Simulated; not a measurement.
# Charge state 0 of V_F in CsHgF3 (Pm-3m)

Wanted: the geometry of V_F at charge 0 in CsHgF3 (Pm-3m), and the states that it brings. We take a cell of 40 host atoms with 1 F taken out.

Main program and level: unnamed code; plane-wave PAW DFT, PBEsol; relaxation and single points of a defect supercell.

## Step 1: Set-up

The cell holds 39 atoms: 8 Cs, 8 Hg and 23 F. Cell: a = 9.143 Å, b = 9.143 Å, c = 9.143 Å, α = 90.0°, β = 90.0°, γ = 90.0°. It derives from CsHgF3 (space group Pm-3m). Nearest the centre at fractional (0.250, 0.500, 0.250): Hg2 at 2.29 Å, Hg12 at 2.29 Å, F13 at 3.23 Å, F3 at 3.23 Å, F9 at 3.23 Å, Cs11 at 3.23 Å, F4 at 3.23 Å, Cs15 at 3.23 Å.

Coordinates:

```xyz
39
Lattice="9.1429 0.0000 0.0000 0.0000 9.1429 0.0000 0.0000 0.0000 9.1429" Properties=species:S:1:pos:R:3 pbc="T T T"
Cs    0.0000    0.0000    0.0000
Hg    2.2857    2.2857    2.2857
F     0.0000    2.2857    2.2857
F     2.2857    2.2857    0.0000
F     2.2857    0.0000    2.2857
Cs    0.0000    0.0000    4.5715
Hg    2.2857    2.2857    6.8572
F     0.0000    2.2857    6.8572
F     2.2857    2.2857    4.5715
F     2.2857    0.0000    6.8572
Cs    0.0000    4.5715    0.0000
Hg    2.2857    6.8572    2.2857
F     0.0000    6.8572    2.2857
F     2.2857    6.8572    0.0000
Cs    0.0000    4.5715    4.5715
Hg    2.2857    6.8572    6.8572
F     0.0000    6.8572    6.8572
F     2.2857    6.8572    4.5715
F     2.2857    4.5715    6.8572
Cs    4.5715    0.0000    0.0000
Hg    6.8572    2.2857    2.2857
F     4.5715    2.2857    2.2857
F     6.8572    2.2857    0.0000
F     6.8572    0.0000    2.2857
Cs    4.5715    0.0000    4.5715
Hg    6.8572    2.2857    6.8572
F     4.5715    2.2857    6.8572
F     6.8572    2.2857    4.5715
F     6.8572    0.0000    6.8572
Cs    4.5715    4.5715    0.0000
Hg    6.8572    6.8572    2.2857
F     4.5715    6.8572    2.2857
F     6.8572    6.8572    0.0000
F     6.8572    4.5715    2.2857
Cs    4.5715    4.5715    4.5715
Hg    6.8572    6.8572    6.8572
F     4.5715    6.8572    6.8572
F     6.8572    6.8572    4.5715
F     6.8572    4.5715    6.8572
```

The host's dielectric constants go in as inputs: 3.33 for the electrons alone, 15.26 with the ions, computed on the host (DFPT, PBEsol).

The cell's shortest repeat is 9.1 Å.

The total moment is held at 1 μB.

## Step 2: Relaxing the atoms, PBEsol

The atoms start from small random displacements, which break the site symmetry. Forces are taken at the zone centre alone. The electron count is odd, so at least one spin is unpaired; this run locks the moment at 1 μB.

q0_M1.relax/input.yaml reads:

```yaml
crystal:
  lattice:
    - [4.57145785, 0.0, 0.0]
    - [0.0, 4.57145785, 0.0]
    - [0.0, 0.0, 4.57145785]
  atoms:
    - { symbol: Cs, position: [0.0, 0.0, 0.0] }
    - { symbol: Hg, position: [0.5, 0.5, 0.5] }
    - { symbol: F, position: [0.0, 0.5, 0.5] }
    - { symbol: F, position: [0.5, 0.5, 0.0] }
    - { symbol: F, position: [0.5, 0.0, 0.5] }
  supercell: [2, 2, 2]
  defects: [{ vacancy: 14 }]
basis:
  ecutwfc: 420
  xc_grid: 2
hamiltonian:
  xc: pbesol
kpoints:
  mp_grid: { grid: [1, 1, 1] }
magnetization:
  spin_polarized: true
  initial_magnetization: 1
  spin_locking: { lock_magnetization: hard }
scf:
  occupations: { method: fixed }
  max_iter: 80
output:
  forces: true
  charged_corrections: { epsilon: 3.33, static_epsilon: 15.26 }
relax:
  f_tol: 0.02
  max_steps: 80
  random_displacement: { seed: 1328 }
checkpoint:
  write: "../q0_M1.relax.run"
  compress: false
  write_wavefunctions: true
  write_every: 100000
```

Launch:

```
> dft run input.yaml --threads 4 --pin off --max-ram 6594MiB --backend cpu --events-out ev --progress --plain --runs-dir out
```

Numbers of over 12 decimals in the logs are rounded to 6 here.

What it wrote:

```text
[... repeated set-up lines and file paths are left out, and long positions are rounded to six places ...]
Engine: dft, aarch64-unknown-linux-gnu
Pseudopotentials: kind: paw
Pseudopotential: Cs, paw, valence charge 9, recommended cutoff 420 eV (normal), Cs.paw
Pseudopotential: Hg, paw, valence charge 20, recommended cutoff 420 eV (normal), Hg.paw
Pseudopotential: F, paw, valence charge 7, recommended cutoff 420 eV (normal), F.paw
Functional definition: PBEsol
  exchange = pbesol_x
  correlation = pbesol_c
Crystal: 39 atoms, lattice volume = 764.283 Å³
Basis set: ecut = 420 eV, 14939 PW (Γ), exchange–correlation on 128×128×128 points (8 copies of the dense FFT grid, shifted against one another)
Bands: 237, of which v1, the nominal top of the filled ones, is band 197 counted from 1 (196 counted from 0)
Symmetry: 1 space group operations
k-points: 1
Non-local potential: Cs, projectors of the file, l = 0: 3, l = 1: 2, l = 2: 2, l = 3: 2
Non-local potential: Hg, projectors of the file, l = 0: 3, l = 1: 2, l = 2: 2, l = 3: 1
Non-local potential: F, projectors of the file, l = 0: 2, l = 1: 2, l = 2: 1
PAW form: soft (Blöchl's): semilocal exchange-correlation on the pseudo side does not see the compensation charge
PAW frozen core: Cs, regenerated for the run's functional, and the local potential with it (the file was generated under x = pbe(κ = 0.804, μ = 0.219515), c = pbe(β = 0.066725))
PAW frozen core: Hg, regenerated for the run's functional, and the local potential with it (the file was generated under x = pbe(κ = 0.804, μ = 0.219515), c = pbe(β = 0.066725))
PAW frozen core: F, regenerated for the run's functional, and the local potential with it (the file was generated under x = pbe(κ = 0.804, μ = 0.219515), c = pbe(β = 0.066725))
PAW one-centre angular grid: Cs, 194 points (default); XC on 64 Gauss nodes
PAW one-centre angular grid: Hg, 590 points (default); XC on 64 Gauss nodes
PAW one-centre angular grid: F, 110 points (default); XC on 64 Gauss nodes
Initial density: superposition of atomic densities (chi_scale 0.1, normalization cell, long waves kept (reshape's long-wave potential 0.25 eV rms))
Starting moments: Σ|m| = 1 μB on 39 of 39 sites
Initial wavefunctions: pseudopotential atomic-orbital guess
Functional: x = pbesol(κ = 0.804, μ = 0.123457), c = pbesol(β = 0.046)
SCF iter   1: F=—  HF=-172524.511020 eV  |F-HF|=—  |Δ(HF+E_count)|=         —  Δρ=1.03e-1 (↑1.00e-1 ↓1.03e-1)  dr2=2.80e2  dr2_m=1.42e-1  M=1.000 μB ∫|m|=1.097 μB  β_m=0.30  ethr=3.10e-3  ⟨swp⟩=4.0  Hψ=1406  notcnv=0  defer=76
preconditioner: auto → Resta (q_TF=auto, 2.442 Å⁻¹)  ε∞=4.5  [insulator: Δε(μ)=0.087 eV  Ē_g=12.828 eV  n_scr=178 (ndim 8)  ℏωp=24.1 eV  f_vac=0.035  ε∞_Penn≈4.5]
spin=Collinear: Resta preconditioning applied to the charge; magnetization (m = ρ↑ − ρ↓) channel mixes plain (no charge-response kernel on spin).
SCF iter   2: F=—  HF=-172462.101397 eV  |F-HF|=—  |Δ(HF+E_count)|=    6.24e1  Δρ=2.82e-2 (↑2.58e-2 ↓2.82e-2)  dr2=2.83e1  dr2_m=1.09e-1  M=1.000 μB ∫|m|=1.101 μB  β_m=0.35  ethr=3.10e-3  ⟨swp⟩=4.0  Hψ=1058  notcnv=0  defer=76
SCF iter   3: F=—  HF=-172455.637425 eV  |F-HF|=—  |Δ(HF+E_count)|=    6.46e0  Δρ=1.42e-2 (↑1.23e-2 ↓1.42e-2)  dr2=6.22e0  dr2_m=4.34e-2  M=1.000 μB ∫|m|=1.029 μB  β_m=0.51  ethr=3.10e-3  ⟨swp⟩=2.0  Hψ=734  notcnv=0  defer=70
SCF iter   4: F=—  HF=-172454.441520 eV  |F-HF|=—  |Δ(HF+E_count)|=    1.20e0  Δρ=9.97e-3 (↑7.47e-3 ↓9.97e-3)  dr2=2.62e0  dr2_m=3.16e-2  M=1.000 μB ∫|m|=1.033 μB  β_m=0.54  ethr=1.58e-3  ⟨swp⟩=2.5  Hψ=834  notcnv=0  defer=69
SCF iter   5: F=—  HF=-172453.862253 eV  |F-HF|=—  |Δ(HF+E_count)|=   5.79e-1  Δρ=3.91e-3 (↑2.48e-3 ↓3.91e-3)  dr2=3.90e-1  dr2_m=1.59e-2  M=1.000 μB ∫|m|=1.049 μB  β_m=0.64  ethr=6.66e-4  ⟨swp⟩=2.0  Hψ=695  notcnv=0  defer=77
SCF iter   6: F=—  HF=-172453.784225 eV  |F-HF|=—  |Δ(HF+E_count)|=   7.80e-2  Δρ=2.04e-3 (↑2.04e-3 ↓2.03e-3)  dr2=1.08e-1  dr2_m=9.30e-4  M=1.000 μB ∫|m|=1.070 μB  β_m=0.63  ethr=9.91e-5  ⟨swp⟩=2.0  Hψ=825  notcnv=0  defer=77
SCF iter   7: F=—  HF=-172453.771341 eV  |F-HF|=—  |Δ(HF+E_count)|=   1.29e-2  Δρ=9.30e-4 (↑8.43e-4 ↓9.30e-4)  dr2=2.09e-2  dr2_m=2.54e-4  M=1.000 μB ∫|m|=1.080 μB  β_m=0.66  ethr=2.74e-5  ⟨swp⟩=2.0  Hψ=723  notcnv=0  defer=77
SCF iter   8: F=—  HF=-172453.771362 eV  |F-HF|=—  |Δ(HF+E_count)|=   2.07e-5  Δρ=2.83e-4 (↑2.83e-4 ↓2.68e-4)  dr2=2.12e-3  dr2_m=2.05e-5  M=1.000 μB ∫|m|=1.084 μB  β_m=0.71  ethr=5.33e-6  ⟨swp⟩=2.0  Hψ=713  notcnv=0  defer=77
SCF iter   9: F=—  HF=-172453.773186 eV  |F-HF|=—  |Δ(HF+E_count)|=   1.82e-3  Δρ=1.48e-4 (↑1.42e-4 ↓1.48e-4)  dr2=4.73e-4  dr2_m=1.46e-6  M=1.000 μB ∫|m|=1.085 μB  β_m=0.65  ethr=5.41e-7  ⟨swp⟩=2.0  Hψ=813  notcnv=0  defer=77
SCF iter  10: F=—  HF=-172453.773168 eV  |F-HF|=—  |Δ(HF+E_count)|=   1.82e-5  Δρ=4.74e-5 (↑4.59e-5 ↓4.74e-5)  dr2=5.97e-5  dr2_m=4.26e-7  M=1.000 μB ∫|m|=1.085 μB  β_m=0.69  ethr=1.20e-7  ⟨swp⟩=2.0  Hψ=735  notcnv=0  defer=77
SCF iter  11: F=—  HF=-172453.773192 eV  |F-HF|=—  |Δ(HF+E_count)|=   2.43e-5  Δρ=1.82e-5 (↑1.82e-5 ↓1.82e-5)  dr2=1.22e-5  dr2_m=5.28e-8  M=1.000 μB ∫|m|=1.085 μB  β_m=0.79  ethr=1.52e-8  ⟨swp⟩=2.0  Hψ=735  notcnv=0  defer=77
SCF iter  12: F=-172453.773201 eV  HF=-172453.773204 eV  |F-HF|=3.02e-6  |Δ(HF+E_count)|=   1.17e-5  Δρ=1.66e-5 (↑1.60e-5 ↓1.66e-5)  dr2=5.91e-6  dr2_m=6.28e-9  M=1.000 μB ∫|m|=1.085 μB  ethr=2.54e-9  ⟨swp⟩=3.0  Hψ=1204  notcnv=0
SCF 1 converged in 12 iterations: F = -172453.773201 eV  dr2 = 5.91e-6
  greatest PAW one-centre occupation: 1.000 electrons in one spin orbital (limit 2), on the Hg atom at site 11 (counted from 0), in its partial waves of l = 0
relax step   1: F+E_penalty+E_count = -172453.77320082 eV  Δ(F+E_penalty+E_count) = +0.000e0 eV  max|allowed force component| = 8.993e-1 eV/Å  Δτ_max = 0.0000 Å  (12 SCF iters, dr2 threshold 1.00e-5 eV, accepted)
[... the SCF cycles and remarks between the steps are left out from here to the last step ...]
relax step   2: F+E_penalty+E_count = -172454.20413652 eV  Δ(F+E_penalty+E_count) = -4.309e-1 eV  max|allowed force component| = 3.683e-1 eV/Å  Δτ_max = 0.1945 Å  (8 SCF iters, dr2 threshold 5.05e-5 eV, accepted)
relax step   3: F+E_penalty+E_count = -172454.24825369 eV  Δ(F+E_penalty+E_count) = -4.412e-2 eV  max|allowed force component| = 3.798e-1 eV/Å  Δτ_max = 0.2000 Å  (9 SCF iters, dr2 threshold 8.48e-6 eV, accepted)
relax step   4: F+E_penalty+E_count = -172454.33619568 eV  Δ(F+E_penalty+E_count) = -8.794e-2 eV  max|allowed force component| = 6.867e-2 eV/Å  Δτ_max = 0.0961 Å  (7 SCF iters, dr2 threshold 2.42e-5 eV, accepted)
[...]
iter 7 did not close the SCF: its close was put off for a magnetic moment that had not settled (scf_convergence_deferred on its scf_iter line)
SCF iter   7: F=-172454.347060 eV  HF=-172454.347060 eV  |F-HF|=1.25e-8  |Δ(HF+E_count)|=   9.60e-8  Δρ=2.03e-6 (↑2.03e-6 ↓2.01e-6)  dr2=7.82e-8  dr2_m=1.16e-9  M=1.000 μB ∫|m|=1.062 μB  β_m=0.76  ethr=2.54e-11  ⟨swp⟩=2.0  Hψ=1603  notcnv=0
SCF iter   8: F=-172454.347060 eV  HF=-172454.347060 eV  |F-HF|=5.36e-9  |Δ(HF+E_count)|=   3.37e-8  Δρ=7.73e-7 (↑7.46e-7 ↓7.73e-7)  dr2=1.24e-8  dr2_m=8.85e-11  M=1.000 μB ∫|m|=1.062 μB  ethr=1.99e-11  ⟨swp⟩=1.0  Hψ=1217  notcnv=0
SCF 11 converged in 8 iterations: F = -172454.347060 eV  dr2 = 1.24e-8
relax step  11: F+E_penalty+E_count = -172454.34705984 eV  Δ(F+E_penalty+E_count) = -5.267e-4 eV  max|allowed force component| = 6.889e-3 eV/Å  Δτ_max = 0.0110 Å  (8 SCF iters, accepted)
NSCF: frozen V_eff on 1 k-points
the band table was solved once a step of the walk had ended and its energy, with any forces and stress, was formed, with the checks that follow a solve (1946 applications of the Hamiltonian). They found nothing against the state; [...]
SCF converged after 8 iterations
Stability checked in part: among states of this total moment the steps that led to this state did not find it unstable. No probe was made; neither looks for a lower state of another moment (fixed_total_moment; see scf.lower_state_search)
Magnetization: 1.0000 μB (197.0000 up, 196.0000 down)
Absolute magnetization: 1.0709 μB (∫|ρ↑−ρ↓|, with the PAW one-centre terms)
Spin contamination: 0.0004 ħ² per cell (⟨S²⟩ above its minimum at these occupations)
Per-site moments (μB) at R_I (Å): [(0.000994913, 1.320691), (0.017423, 0.919153), (0.00244361, 0.919253), [... 36 left out ...]
Free energy (F): -172454.347060 eV
Harris-Foulkes:  -172454.347060 eV  (|F-HF|=5.36e-9)
Internal energy: -172454.347060 eV  (E = F + TS)
E sigma→0 (E₀):  -172454.347060 eV
Fermi energy:    6.096769 (↑ 6.096769, ↓ 5.591539) eV
--- Per-component energies (eV) ---
  E_band       = -4858.986101
  E_kinetic    = 10685.379885
  E_local      = -45875.388430  (includes V_loc(G=0)·N_el)
  E_nonlocal   = 2585.304067
  E_hartree    = 19194.137303
  E_xc         = -4930.333859
  E_vxc        = -5420.073936  (∫ρ·V_xc dr)
  E_paw        = -122723.054021  (= ΣΔE_a)
  E_vpaw       = -5222.526835  (= ΣTr[D̂ρ^β])
  E_aug_tail   = 0.053299  (compensation charges beyond the density's cutoff)
  E_ewald      = -31395.203975
  E_core_change = 4.758671  (= ΣΔE_core)
  E_smearing   = -0.000000  (= −TS)
  E_closure    = -0.000000  (closes the sum)
  Σ components = -172454.347060   (vs F -172454.347060, Δ=0.00e0)
--- Forces (eV/Å), atoms counted from 1 ---
  atom   1  Cs    -0.00141442     0.00005187    -0.00004170
  atom   2  Hg    -0.00131834    -0.00255574     0.00134251
  atom   3  F     -0.00361121    -0.00129975    -0.00029998
  atom   4  F      0.00076496     0.00286939    -0.00111838
  atom   5  F      0.00186930     0.00012070    -0.00136008
  atom   6  Cs    -0.00116639     0.00026685     0.00065950
  atom   7  Hg    -0.00083792    -0.00227069     0.00354370
  atom   8  F      0.00555574     0.00021077     0.00026579
  atom   9  F     -0.00058284     0.00153104    -0.00403866
  atom  10  F     -0.00072358     0.00047233     0.00044420
  atom  11  Cs    -0.00011859     0.00025914     0.00043913
  atom  12  Hg     0.00179280     0.00207086    -0.00067026
  atom  13  F     -0.00361347    -0.00078841     0.00040754
  atom  14  F     -0.00026374    -0.00138163     0.00024558
  atom  15  Cs     0.00005042    -0.00027652     0.00005592
  atom  16  Hg    -0.00059597     0.00143872     0.00294381
  atom  17  F     -0.00573112    -0.00075605    -0.00012160
  atom  18  F     -0.00003647     0.00020210    -0.00253321
  atom  19  F      0.00080534     0.00054075    -0.00102376
  atom  20  Cs     0.00056941     0.00019747    -0.00040548
  atom  21  Hg     0.00065877     0.00365525     0.00071076
  atom  22  F      0.00326690     0.00015432     0.00109498
  atom  23  F     -0.00058783    -0.00168208     0.00081682
  atom  24  F      0.00022636    -0.00215844    -0.00009494
  atom  25  Cs     0.00144797    -0.00028143     0.00045413
  atom  26  Hg     0.00094129     0.00068893     0.00093280
  atom  27  F     -0.00602838    -0.00183812     0.00016877
  atom  28  F      0.00030653    -0.00133928    -0.00251514
  atom  29  F      0.00120554     0.00253392     0.00006875
  atom  30  Cs     0.00008796    -0.00009603     0.00059356
  atom  31  Hg     0.00114297    -0.00382267    -0.00006739
  atom  32  F     -0.00040348    -0.00194659     0.00046595
  atom  33  F      0.00042532     0.00090475    -0.00615040
  atom  34  F      0.00024573     0.00294046     0.00004552
  atom  35  Cs     0.00035919    -0.00010386    -0.00073673
  atom  36  Hg    -0.00096676    -0.00421341     0.00196335
  atom  37  F      0.00688846     0.00159099    -0.00004151
  atom  38  F     -0.00013657     0.00151196     0.00321331
  atom  39  F     -0.00048153     0.00260053     0.00034450
  max |Σ_I F_I| component: 7.65e-6 eV/Å
--- Band table (eV) ---
  k-point 0 ↑: bands = ["-107.0034", "-107.0002", "-106.9527", "-106.9415", [... 229 left out ...] "14.4632", "14.6172", "14.6235", "14.6697"]
  k-point 0 ↓: bands = ["-106.9999", "-106.9969", "-106.9332", "-106.9223", [... 229 left out ...] "14.4791", "14.6349", "14.6407", "14.6830"]
--- Relaxed structure (11 steps of the walk, 11 accepted, 0 SCFs on fresh bases) ---
  F+E_penalty+E_count = -172454.34705984 eV   max|allowed force component| = 6.889e-3 eV/Å
  atoms:
    - { symbol: Cs, position: [0.001797, 0.000984, 0.000304] }
    - { symbol: Hg, position: [0.250186, 0.254967, 0.250925] }
    - { symbol: F, position: [0.006919, 0.270149, 0.251081] }
    - { symbol: F, position: [0.249993, 0.267487, 0.005377] }
    - { symbol: F, position: [0.248495, 0.000859, 0.252465] }
    - { symbol: Cs, position: [0.001622, 0.000982, 0.501400] }
    - { symbol: Hg, position: [0.250219, 0.251710, 0.750792] }
    - { symbol: F, position: [0.007791, 0.246417, 0.750597] }
    - { symbol: F, position: [0.250647, 0.269087, 0.496438] }
    - { symbol: F, position: [0.250784, -0.006700, 0.750323] }
    - { symbol: Cs, position: [-0.007003, 0.500926, -0.008099] }
    - { symbol: Hg, position: [0.250188, 0.746762, 0.250960] }
    - { symbol: F, position: [0.005595, 0.731432, 0.250713] }
    - { symbol: F, position: [0.250442, 0.734356, 0.006691] }
    - { symbol: Cs, position: [-0.007088, 0.500937, 0.509853] }
    - { symbol: Hg, position: [0.250220, 0.749682, 0.750810] }
    - { symbol: F, position: [-0.004194, 0.753759, 0.750940] }
    - { symbol: F, position: [0.250285, 0.732640, 0.495145] }
    - { symbol: F, position: [0.249550, 0.507213, 0.751699] }
    - { symbol: Cs, position: [0.498748, 0.000955, 0.000387] }
    - { symbol: Hg, position: [0.750272, 0.252369, 0.250852] }
    - { symbol: F, position: [0.493525, 0.268461, 0.250419] }
    - { symbol: F, position: [0.750554, 0.249570, -0.007619] }
    - { symbol: F, position: [0.750672, 0.013175, 0.250823] }
    - { symbol: Cs, position: [0.498710, 0.001031, 0.501394] }
    - { symbol: Hg, position: [0.750210, 0.249193, 0.750869] }
    - { symbol: F, position: [0.492654, 0.247698, 0.751050] }
    - { symbol: F, position: [0.750024, 0.249323, 0.509370] }
    - { symbol: F, position: [0.749196, -0.002134, 0.751103] }
    - { symbol: Cs, position: [0.507459, 0.500948, -0.008076] }
    - { symbol: Hg, position: [0.750291, 0.750291, 0.250904] }
    - { symbol: F, position: [0.494921, 0.733061, 0.250847] }
    - { symbol: F, position: [0.750179, 0.754920, 0.012244] }
    - { symbol: F, position: [0.749523, 0.490771, 0.250960] }
    - { symbol: Cs, position: [0.507538, 0.500937, 0.509847] }
    - { symbol: Hg, position: [0.750218, 0.752622, 0.750878] }
    - { symbol: F, position: [0.504598, 0.752345, 0.750791] }
    - { symbol: F, position: [0.750373, 0.754998, 0.489582] }
    - { symbol: F, position: [0.750584, 0.504320, 0.750891] }
```

It took 87 s on 4 threads of Arm Neoverse V2, shared host; peak memory 1.4 GiB.

Step by step:

| step | energy less that of the first step (eV) | largest force component (eV/Å) |
| --- | --- | --- |
| 1 | 0.0000 | 0.8993 |
| 2 | -0.4309 | 0.3683 |
| 3 | -0.4751 | 0.3798 |
| 4 | -0.5630 | 0.0687 |
| 5 | -0.5666 | 0.0206 |
| 6 | -0.5692 | 0.0484 |
| 7 | -0.5713 | 0.0237 |
| 8 | -0.5717 | 0.0517 |
| 9 | -0.5733 | 0.0111 |
| 10 | -0.5733 | 0.0111 |
| 11 | -0.5739 | 0.0069 |

The atoms that moved most (Å, from the sites as typed, ahead of the random displacement, the mean shift of all atoms taken out):

| atom | dx | dy | dz | length |
| --- | --- | --- | --- | --- |
| F3 | 0.062 | 0.175 | 0.001 | 0.186 |
| F13 | 0.050 | -0.179 | -0.002 | 0.186 |
| F18 | 0.001 | -0.168 | -0.053 | 0.176 |
| F22 | -0.061 | 0.160 | -0.005 | 0.171 |
| F32 | -0.048 | -0.164 | -0.001 | 0.171 |
| F9 | 0.004 | 0.165 | -0.041 | 0.171 |
| F14 | 0.002 | -0.152 | 0.053 | 0.161 |
| F4 | -0.002 | 0.151 | 0.041 | 0.156 |

Final coordinates:

```xyz
39
Lattice="9.1429 0.0000 0.0000 0.0000 9.1429 0.0000 0.0000 0.0000 9.1429" Properties=species:S:1:pos:R:3 pbc="T T T"
Cs    0.0164    0.0090    0.0028
Hg    2.2874    2.3311    2.2942
F     0.0633    2.4700    2.2956
F     2.2857    2.4456    0.0492
F     2.2720    0.0079    2.3083
Cs    0.0148    0.0090    4.5843
Hg    2.2877    2.3014    6.8644
F     0.0712    2.2530    6.8626
F     2.2916    2.4602    4.5389
F     2.2929   -0.0613    6.8601
Cs   -0.0640    4.5799   -0.0741
Hg    2.2874    6.8276    2.2945
F     0.0512    6.6874    2.2922
F     2.2898    6.7142    0.0612
Cs   -0.0648    4.5800    4.6615
Hg    2.2877    6.8543    6.8646
F    -0.0383    6.8916    6.8658
F     2.2883    6.6985    4.5271
F     2.2816    4.6374    6.8727
Cs    4.5600    0.0087    0.0035
Hg    6.8597    2.3074    2.2935
F     4.5123    2.4545    2.2896
F     6.8623    2.2818   -0.0697
F     6.8633    0.1205    2.2933
Cs    4.5597    0.0094    4.5842
Hg    6.8591    2.2784    6.8651
F     4.5043    2.2647    6.8668
F     6.8574    2.2795    4.6571
F     6.8498   -0.0195    6.8673
Cs    4.6397    4.5801   -0.0738
Hg    6.8598    6.8599    2.2940
F     4.5250    6.7023    2.2935
F     6.8588    6.9022    0.1119
F     6.8528    4.4871    2.2945
Cs    4.6404    4.5800    4.6615
Hg    6.8592    6.8812    6.8652
F     4.6135    6.8786    6.8644
F     6.8606    6.9029    4.4762
F     6.8625    4.6110    6.8653
```

The largest force component ends at 0.0069 eV/Å, within the tolerance of 0.02 eV/Å. The energy fell by 0.57 eV, counted from the randomly displaced start.

Neighbours of the ideal centre at the end:

| atom | distance (Å) |
| --- | --- |
| Hg2 | 2.240 |
| Hg12 | 2.256 |
| F3 | 3.059 |
| F22 | 3.072 |
| F13 | 3.077 |
| F4 | 3.086 |
| F9 | 3.088 |
| F14 | 3.089 |
| F18 | 3.090 |
| F32 | 3.091 |

(Continued in part 2 of 3.)

[Logs are printed without paths, hosts, clocks, repeated set-up lines and the standing remarks that a program may print on its own settings, such as how far it seeks lower states.]

[Hosts, paths, dates, database ids (printed as entryN), source tags and the programs' standing remarks are cut or masked in the printed files.]

[A defect's name tells the site on which it was built; relaxed atoms can leave that site.]

[For some hosts the program warned that the k-mesh of the response run may be too coarse for force constants and the static dielectric constant; such warnings are not shown here.]
